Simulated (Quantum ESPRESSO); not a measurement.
**Strain and the band edges of BP**

Wanted: volume and shear deformation potentials of BP, with elastic constants from the same runs.

Program: Quantum ESPRESSO 7.5. Level of theory: DFT LDA, scalar-relativistic, plane waves, GBRV ultrasoft pseudopotentials. Results are calculated unless marked as measured.

**1. Starting point**

It takes space group F-43m (No. 216, cubic). Conventional cell: a = 4.538 Å, b = 4.538 Å, c = 4.538 Å, α = 90.00°, β = 90.00°, γ = 90.00°. B has 4 P at 1.97 Å nearest. Nearest to P lie 4 B at 1.97 Å. Farther neighbours are not listed.

**2. Ground state**

The self-consistent density of the unstrained cell, on which its band runs build.

Contents of scf.in:

```
 &control
    calculation='scf',
    prefix='x',
    outdir='./tmp',
    pseudo_dir='./pseudo',
    tprnfor=.true.,
    tstress=.true.,
 /
 &system
    ibrav=0,
    nat=2,
    ntyp=2,
    ecutwfc=40.0,
    ecutrho=240.0,
    occupations='fixed',
    nbnd=6,
 /
 &electrons
    conv_thr=1.0d-12,
    mixing_beta=0.7,
    electron_maxstep=100,
 /
ATOMIC_SPECIES
 B      10.8100  B.upf
 P      30.9738  P.upf
CELL_PARAMETERS angstrom
     0.000000000    2.269000000    2.269000000
     2.269000000    0.000000000    2.269000000
     2.269000000    2.269000000    0.000000000
ATOMIC_POSITIONS crystal
 B      0.000000000   0.000000000   0.000000000
 P      0.250000000   0.250000000   0.250000000
K_POINTS automatic
 10 10 10 0 0 0
```

Command:

```console
$ OMP_NUM_THREADS=1 mpirun -n 4 pw.x -nk 4 -in scf.in > scf.out
```

What it wrote:

```text
Program PWSCF v.7.5

     This program is part of the open-source Quantum ESPRESSO suite
     for quantum simulation of materials; please cite
         "P. Giannozzi et al., J. Phys.:Condens. Matter 21 395502 (2009);
         "P. Giannozzi et al., J. Phys.:Condens. Matter 29 465901 (2017);
         "P. Giannozzi et al., J. Chem. Phys. 152 154105 (2020);
     in publications or presentations arising from this work. More details at

     Message from routine setup:
[...]
Total force =     0.000000     Total SCF correction =     0.000000

     Computing stress (Cartesian axis) and pressure

          total   stress  (Ry/bohr**3)                   (kbar)     P=      -49.32
[...]
-0.00000000  -0.00033527   0.00000000           -0.00      -49.32        0.00
  -0.00000000   0.00000000  -0.00033527           -0.00        0.00      -49.32

     Writing all to output data dir ./tmp/x.save/ :
     XML data file, charge density, pseudopotentials, collected wavefunctions

   JOB DONE.
[key lines of the parts left out:]
!    total energy              =     -22.00961529 Ry
convergence has been achieved in  15 iterations
```

Wall time 2.4 s (4 MPI ranks of Intel Xeon Platinum 8375C at 2.90GHz (Ice Lake), shared host); peak memory 0.08 GiB; 8.8 s of CPU time.

Numbers from this step:

* free energy: -299.4561 eV
* energy per atom: -149.7280 eV
* volume per atom: 11.68 Å³
* pressure: -4.932 GPa
* gap on the ground-state mesh: 1.185 eV

At this level the gap is 1.19 eV on the k-mesh of the self-consistent run, which can miss the band edges.

**3. Curvature at the band edges**

Central differences along 13 directions give the curvature at each extremum. Two step lengths are used, which the caption names.

Contents of bands.in:

```
 &control
  verbosity = 'high'
    calculation='bands',
    prefix='x',
    outdir='./tmp',
    pseudo_dir='./pseudo',
 /
 &system
  nbnd = 12
    ibrav=0,
    nat=2,
    ntyp=2,
    ecutwfc=40.0,
    ecutrho=240.0,
    occupations='fixed',
 /
 &electrons
  diago_full_acc = .true.
  diago_thr_init = 1.0d-9
    conv_thr=1.0d-12,
    mixing_beta=0.7,
    electron_maxstep=100,
 /
ATOMIC_SPECIES
 B      10.8100  B.upf
 P      30.9738  P.upf
CELL_PARAMETERS angstrom
     0.000000000    2.269000000    2.269000000
     2.269000000    0.000000000    2.269000000
     2.269000000    2.269000000    0.000000000
ATOMIC_POSITIONS crystal
 B      0.000000000   0.000000000   0.000000000
 P      0.250000000   0.250000000   0.250000000
K_POINTS crystal
 106
   0.000000000  0.412558496  0.412558496 1
   0.000000000  0.427003399  0.427003399 1
   0.014444903  0.412558496  0.427003399 1
   0.014444903  0.427003399  0.412558496 1
   0.010214089  0.422772585  0.432986673 1
  -0.010214089  0.422772585  0.412558496 1
   0.010214089  0.432986673  0.422772585 1
  -0.010214089  0.412558496  0.422772585 1
      [... 98 more points cut here ...]
```

Command:

```console
$ OMP_NUM_THREADS=1 mpirun -n 4 pw.x -nk 4 -in bands.in > bands.out
```

What it wrote:

```text
[banner, memory and clock lines left out]
Program PWSCF v.7.5

     Atomic positions and unit cell read from directory:
     ./tmp/x.save/

     Message from routine setup:
     using ibrav=0 with symmetry is DISCOURAGED, use correct ibrav instead

     G-vector sticks info

     bravais-lattice index     =            0
     lattice parameter (alat)  =       6.0638  a.u.
     unit-cell volume          =     157.6631 (a.u.)^3
     number of atoms/cell      =            2
     number of atomic types    =            2
     number of electrons       =         8.00
[...]
23.6804  25.0003  27.1270  27.4485

          k = 0.5834 0.0204-0.0000 (   675 PWs)   bands (ev):

    -2.5531   1.7263   5.0613   5.0691  10.2221  11.1690  20.0538  20.0958
    23.5368  24.8166  26.9234  27.7184

          k = 0.5834-0.0000 0.0204 (   675 PWs)   bands (ev):

    -2.5531   1.7263   5.0613   5.0691  10.2221  11.1690  20.0538  20.0958
    23.5368  24.8166  26.9234  27.7184

     [... levels at further points cut ...]
          k = 0.0088-0.0088-0.0088 (   645 PWs)   bands (ev):

    -6.3838   8.9877   9.0082   9.0082  12.3946  12.3946  12.3991  16.3798
    20.2857  21.0445  21.0445  24.5334

     XML data file, pseudopotentials, collected wavefunctions
```

Run time: 4.4 s. Hardware: 4 MPI ranks; peak memory 0.09 GiB.

This step gave:

```
gap                             : 1.181 eV
least direct gap at the extrema : 3.374 eV
```

Principal masses from central differences at 0.008 and 0.03 1/Å; none where several bands meet, where no mass tensor could be fitted or where the gap at the point is too small for a parabola; 0.04 and 0.08 1/Å away from Γ, extrapolated to zero step, since the plane-wave count jumps with k. Band extrema:

```tsv
band	point	k1	k2	k3	valleys in the zone	degeneracy	E - E_VBM (eV)	direct gap there (eV)	m1 (m_e)	m2 (m_e)	m3 (m_e)	DOS mass of one valley (m_e)	conductivity mass (m_e)	non-parabolicity (1/eV)
conduction	Γ-X 0.83	0	0.4126	0.4126	6	1	1.181	5.116	0.224	0.224	1.22	0.395	0.308	-
valence	Γ	0	0	0	1	3	0	3.374	-	-	-	-	-	-
```

The refined gap is 1.181 eV, 4 meV under the value on the ground-state mesh, which misses an extremum. The valence top is threefold here, which spin–orbit coupling would split.

**4. Ground state of the strained cell: uniform, +1 %**

Uniform scaling of the cell gives the volume potentials and the stiffness against it.

The cell differs from the one that the last finished run ended in (a 3.209 → 3.241 Å, b 3.209 → 3.241 Å, c 3.209 → 3.241 Å).

scf.in: that of step 2 with these lines changed.

```diff
@@ -18,3 +18,3 @@
  &electrons
-    conv_thr=1.0d-12,
+    conv_thr=1.0d-10,
     mixing_beta=0.7,
@@ -26,5 +26,5 @@
 CELL_PARAMETERS angstrom
-     0.000000000    2.269000000    2.269000000
-     2.269000000    0.000000000    2.269000000
-     2.269000000    2.269000000    0.000000000
+     0.000000000    2.291690000    2.291690000
+     2.291690000    0.000000000    2.291690000
+     2.291690000    2.291690000    0.000000000
 ATOMIC_POSITIONS crystal
@@ -33,2 +33,2 @@
 K_POINTS automatic
- 10 10 10 0 0 0
+ 8 8 8 0 0 0
```

Command:

```console
$ OMP_NUM_THREADS=1 mpirun -n 4 pw.x -nk 4 -in scf.in > scf.out
```

What it wrote:

```text
[banner, memory and clock lines left out]
Program PWSCF v.7.5

     Message from routine setup:
     using ibrav=0 with symmetry is DISCOURAGED, use correct ibrav instead

     G-vector sticks info

     bravais-lattice index     =            0
     lattice parameter (alat)  =       6.1245  a.u.
     unit-cell volume          =     162.4405 (a.u.)^3
     number of atoms/cell      =            2
     number of atomic types    =            2
     number of electrons       =         8.00
[...]
atom    2 type  2   force =     0.00000000    0.00000000   -0.00000000

     Total force =     0.000000     Total SCF correction =     0.000000

     Computing stress (Cartesian axis) and pressure

          total   stress  (Ry/bohr**3)                   (kbar)     P=      -93.18
[...]
-0.00000000  -0.00063346   0.00000000           -0.00      -93.18        0.00
  -0.00000000  -0.00000000  -0.00063346           -0.00       -0.00      -93.18

     XML data file, charge density, pseudopotentials, collected wavefunctions
[key lines of the parts left out:]
!    total energy              =     -22.00715751 Ry
convergence has been achieved in  11 iterations
```

It took 1.9 s on 4 MPI ranks; peak memory 0.23 GiB.

The run ends at a pressure of -9.32 GPa.

**5. Strained cell: uniform, +1 %**

The levels at the band extrema in this cell.

Contents of bands.in:

```
 &control
  verbosity = 'high'
    calculation='bands',
    prefix='x',
    outdir='./tmp',
    pseudo_dir='./pseudo',
 /
 &system
  nbnd = 12
    ibrav=0,
    nat=2,
    ntyp=2,
    ecutwfc=40.0,
    ecutrho=240.0,
    occupations='fixed',
 /
 &electrons
  diago_full_acc = .true.
  diago_thr_init = 1.0d-9
    conv_thr=1.0d-10,
    mixing_beta=0.7,
    electron_maxstep=100,
 /
ATOMIC_SPECIES
 B      10.8100  B.upf
 P      30.9738  P.upf
CELL_PARAMETERS angstrom
     0.000000000    2.291690000    2.291690000
     2.291690000    0.000000000    2.291690000
     2.291690000    2.291690000    0.000000000
ATOMIC_POSITIONS crystal
 B      0.000000000   0.000000000   0.000000000
 P      0.250000000   0.250000000   0.250000000
K_POINTS crystal
 4
   0.000000000  0.412558496  0.412558496 1
   0.412558496  0.000000000  0.412558496 1
   0.412558496  0.412558496  0.000000000 1
   0.000000000  0.000000000  0.000000000 1
```

Command:

```console
$ OMP_NUM_THREADS=1 mpirun -n 4 pw.x -nk 4 -in bands.in > bands.out
```

What it wrote:

```text
[banner, memory and clock lines left out]
Program PWSCF v.7.5

     Atomic positions and unit cell read from directory:
     ./tmp/x.save/

     Message from routine setup:
     using ibrav=0 with symmetry is DISCOURAGED, use correct ibrav instead

     G-vector sticks info

     bravais-lattice index     =            0
     lattice parameter (alat)  =       6.1245  a.u.
     unit-cell volume          =     162.4405 (a.u.)^3
     number of atoms/cell      =            2
     number of atomic types    =            2
     number of electrons       =         8.00
[...]
-2.8001   1.4256   4.7828   4.7828   9.8321  10.7781  19.4541  19.4541
    22.7802  24.2641  26.1295  26.9842

          k =-0.0000 0.5834 0.0000 (   700 PWs)   bands (ev):

    -2.8001   1.4256   4.7828   4.7828   9.8321  10.7781  19.4541  19.4541
    22.7802  24.2641  26.1295  26.9842

          k =-0.0000-0.0000 0.5834 (   700 PWs)   bands (ev):

    -2.8001   1.4256   4.7828   4.7828   9.8321  10.7781  19.4541  19.4541
    22.7802  24.2641  26.1295  26.9842

          k = 0.0000 0.0000 0.0000 (   725 PWs)   bands (ev):

    -6.5239   8.6152   8.6152   8.6152  11.9449  11.9449  11.9449  15.5244
    19.6726  20.5792  20.5792  23.9801

     XML data file, pseudopotentials, collected wavefunctions
```

Run time: 1.4 s. Hardware: 4 MPI ranks; peak memory 0.23 GiB; 4.8 s of CPU time.

From the highest filled level of the list; bands 1 to 4 are filled. Levels at the listed points:

```tsv
k1	k2	k3	band 2 (eV)	band 3 (eV)	band 4 (eV)	band 5 (eV)	band 6 (eV)	band 7 (eV)
0	0.4126	0.4126	-7.19	-3.833	-3.833	1.217	2.163	10.84
0.4126	0	0.4126	-7.19	-3.833	-3.833	1.217	2.163	10.84
0.4126	0.4126	0	-7.19	-3.833	-3.833	1.217	2.163	10.84
0	0	0	0	0	0	3.33	3.33	3.33
```

**6. Ground state of the strained cell: uniform, -1 %**

The opposite sign, so that central differences cancel the even orders.

The cell differs from the one that the last finished run ended in (a 3.241 → 3.177 Å, b 3.241 → 3.177 Å, c 3.241 → 3.177 Å).

scf.in: that of step 4 with these lines changed.

```diff
@@ -26,5 +26,5 @@
 CELL_PARAMETERS angstrom
-     0.000000000    2.291690000    2.291690000
-     2.291690000    0.000000000    2.291690000
-     2.291690000    2.291690000    0.000000000
+     0.000000000    2.246310000    2.246310000
+     2.246310000    0.000000000    2.246310000
+     2.246310000    2.246310000    0.000000000
 ATOMIC_POSITIONS crystal
```

Command:

```console
$ OMP_NUM_THREADS=1 mpirun -n 4 pw.x -nk 4 -in scf.in > scf.out
```

What it wrote:

```text
[banner, memory and clock lines left out]
Program PWSCF v.7.5

     Message from routine setup:
     using ibrav=0 with symmetry is DISCOURAGED, use correct ibrav instead

     G-vector sticks info

     bravais-lattice index     =            0
     lattice parameter (alat)  =       6.0032  a.u.
     unit-cell volume          =     152.9804 (a.u.)^3
     number of atoms/cell      =            2
     number of atomic types    =            2
     number of electrons       =         8.00
[...]
atom    2 type  2   force =    -0.00000000   -0.00000000    0.00000000

     Total force =     0.000000     Total SCF correction =     0.000000

     Computing stress (Cartesian axis) and pressure

          total   stress  (Ry/bohr**3)                   (kbar)     P=        0.81
[...]
0.00000000   0.00000552   0.00000000            0.00        0.81        0.00
   0.00000000   0.00000000   0.00000552            0.00        0.00        0.81

     XML data file, charge density, pseudopotentials, collected wavefunctions
[key lines of the parts left out:]
!    total energy              =     -22.01025131 Ry
convergence has been achieved in  13 iterations
```

It took 2 s on 4 MPI ranks; peak memory 0.23 GiB; 7.2 s of CPU time.

The run ends at a pressure of 0.08 GPa.

**7. Strained cell: uniform, -1 %**

bands.in: that of step 5 with these lines changed.

```diff
@@ -27,5 +27,5 @@
 CELL_PARAMETERS angstrom
-     0.000000000    2.291690000    2.291690000
-     2.291690000    0.000000000    2.291690000
-     2.291690000    2.291690000    0.000000000
+     0.000000000    2.246310000    2.246310000
+     2.246310000    0.000000000    2.246310000
+     2.246310000    2.246310000    0.000000000
 ATOMIC_POSITIONS crystal
```

Command:

```console
$ OMP_NUM_THREADS=1 mpirun -n 4 pw.x -nk 4 -in bands.in > bands.out
```

What it wrote:

```text
[banner, memory and clock lines left out]
Program PWSCF v.7.5

     Atomic positions and unit cell read from directory:
     ./tmp/x.save/

     Message from routine setup:
     using ibrav=0 with symmetry is DISCOURAGED, use correct ibrav instead

     G-vector sticks info

     bravais-lattice index     =            0
     lattice parameter (alat)  =       6.0032  a.u.
     unit-cell volume          =     152.9804 (a.u.)^3
     number of atoms/cell      =            2
     number of atomic types    =            2
     number of electrons       =         8.00
[...]
-2.3047   2.0397   5.3871   5.3871  10.5700  11.5237  20.7583  20.7583
    24.3456  25.4055  27.9455  28.4303

          k =-0.0000 0.5834 0.0000 (   660 PWs)   bands (ev):

    -2.3047   2.0397   5.3871   5.3871  10.5700  11.5237  20.7583  20.7583
    24.3456  25.4055  27.9455  28.4303

          k =-0.0000-0.0000 0.5834 (   660 PWs)   bands (ev):

    -2.3047   2.0397   5.3871   5.3871  10.5700  11.5237  20.7583  20.7583
    24.3456  25.4055  27.9455  28.4303

          k = 0.0000 0.0000 0.0000 (   645 PWs)   bands (ev):

    -6.2431   9.4262   9.4262   9.4262  12.8472  12.8472  12.8472  17.2464
    20.9025  21.5577  21.5577  25.1219

     XML data file, pseudopotentials, collected wavefunctions
```

It took 1.3 s on 4 MPI ranks; peak memory 0.23 GiB; 4.5 s of CPU time.

From the highest filled level of the list; bands 1 to 4 are filled. Levels at the listed points:

```tsv
k1	k2	k3	band 2 (eV)	band 3 (eV)	band 4 (eV)	band 5 (eV)	band 6 (eV)	band 7 (eV)
0	0.4126	0.4126	-7.387	-4.039	-4.039	1.144	2.098	11.33
0.4126	0	0.4126	-7.387	-4.039	-4.039	1.144	2.098	11.33
0.4126	0.4126	0	-7.387	-4.039	-4.039	1.144	2.098	11.33
0	0	0	0	0	0	3.421	3.421	3.421
```

**8. Ground state of the strained cell: along z, +1 %**

A stretch along z lowers the symmetry: it can split degenerate edges and shift valleys on the z axis against those on x and y.

The cell differs from the one that the last finished run ended in (a 3.177 → 3.225 Å, b 3.177 → 3.225 Å, c 3.177 → 3.209 Å, γ 60.0 → 59.7°).

scf.in: that of step 6 with these lines changed.

```diff
@@ -26,5 +26,5 @@
 CELL_PARAMETERS angstrom
-     0.000000000    2.246310000    2.246310000
-     2.246310000    0.000000000    2.246310000
-     2.246310000    2.246310000    0.000000000
+     0.000000000    2.269000000    2.291690000
+     2.269000000    0.000000000    2.291690000
+     2.269000000    2.269000000    0.000000000
 ATOMIC_POSITIONS crystal
```

Command:

```console
$ OMP_NUM_THREADS=1 mpirun -n 4 pw.x -nk 4 -in scf.in > scf.out
```

What it wrote:

```text
[banner, memory and clock lines left out]
Program PWSCF v.7.5

     Message from routine setup:
     using ibrav=0 with symmetry is DISCOURAGED, use correct ibrav instead

     G-vector sticks info

     bravais-lattice index     =            0
     lattice parameter (alat)  =       6.0942  a.u.
     unit-cell volume          =     159.2397 (a.u.)^3
     number of atoms/cell      =            2
     number of atomic types    =            2
     number of electrons       =         8.00
[...]
atom    2 type  2   force =     0.00000000   -0.00000000   -0.00000000

     Total force =     0.000000     Total SCF correction =     0.000000

     Computing stress (Cartesian axis) and pressure

          total   stress  (Ry/bohr**3)                   (kbar)     P=      -64.44
[...]
-0.00000000  -0.00037779  -0.00000000           -0.00      -55.58       -0.00
  -0.00000000  -0.00000000  -0.00055866           -0.00       -0.00      -82.18

     XML data file, charge density, pseudopotentials, collected wavefunctions
[key lines of the parts left out:]
!    total energy              =     -22.00877443 Ry
convergence has been achieved in  12 iterations
```

Wall time 2.5 s (4 MPI ranks); peak memory 0.23 GiB; 9.2 s of CPU time.

The run ends at a pressure of -6.44 GPa.

**9. Strained cell: along z, +1 %**

bands.in: that of step 7 with these lines changed.

```diff
@@ -27,5 +27,5 @@
 CELL_PARAMETERS angstrom
-     0.000000000    2.246310000    2.246310000
-     2.246310000    0.000000000    2.246310000
-     2.246310000    2.246310000    0.000000000
+     0.000000000    2.269000000    2.291690000
+     2.269000000    0.000000000    2.291690000
+     2.269000000    2.269000000    0.000000000
 ATOMIC_POSITIONS crystal
```

Command:

```console
$ OMP_NUM_THREADS=1 mpirun -n 4 pw.x -nk 4 -in bands.in > bands.out
```

What it wrote:

```text
[banner, memory and clock lines left out]
Program PWSCF v.7.5

     Atomic positions and unit cell read from directory:
     ./tmp/x.save/

     Message from routine setup:
     using ibrav=0 with symmetry is DISCOURAGED, use correct ibrav instead

     G-vector sticks info

     bravais-lattice index     =            0
     lattice parameter (alat)  =       6.0942  a.u.
     unit-cell volume          =     159.2397 (a.u.)^3
     number of atoms/cell      =            2
     number of atomic types    =            2
     number of electrons       =         8.00
[...]
-2.6134   1.6615   4.9368   4.9579  10.0316  10.9888  19.7542  20.0028
    23.3107  24.6257  26.7415  27.3265

          k = 0.0000 0.5864-0.0000 (   680 PWs)   bands (ev):

    -2.6134   1.6615   4.9368   4.9579  10.0316  10.9888  19.7542  20.0028
    23.3107  24.6257  26.7415  27.3265

          k = 0.0000 0.0000 0.5806 (   676 PWs)   bands (ev):

    -2.6860   1.5549   5.0463   5.0463  10.1584  11.0907  19.8834  19.8834
    23.2183  24.6878  26.6645  27.4146

          k = 0.0000 0.0000 0.0000 (   685 PWs)   bands (ev):

    -6.4323   8.8156   8.9132   8.9132  12.2212  12.2212  12.2761  16.0862
    20.0735  20.7690  21.0269  24.1201

     XML data file, pseudopotentials, collected wavefunctions
```

Run time: 1.3 s. Hardware: 4 MPI ranks; peak memory 0.23 GiB.

From the highest filled level of the list; bands 1 to 4 are filled. Levels at the listed points:

```tsv
k1	k2	k3	band 2 (eV)	band 3 (eV)	band 4 (eV)	band 5 (eV)	band 6 (eV)	band 7 (eV)
0	0.4126	0.4126	-7.252	-3.976	-3.955	1.118	2.076	10.84
0.4126	0	0.4126	-7.252	-3.976	-3.955	1.118	2.076	10.84
0.4126	0.4126	0	-7.358	-3.867	-3.867	1.245	2.178	10.97
0	0	0	-0.0976	0	0	3.308	3.308	3.363
```

[end of part 1 of 2]

[Launcher and loader lines and one remark on files are left out of these logs.]

[Logs are printed without paths, hosts, clocks, repeated set-up lines and the standing remarks that a program may print on its own settings, such as how far it seeks lower states.]

[Hosts, paths, dates, database ids (printed as entryN), source tags and the programs' standing remarks are cut or masked in the printed files.]
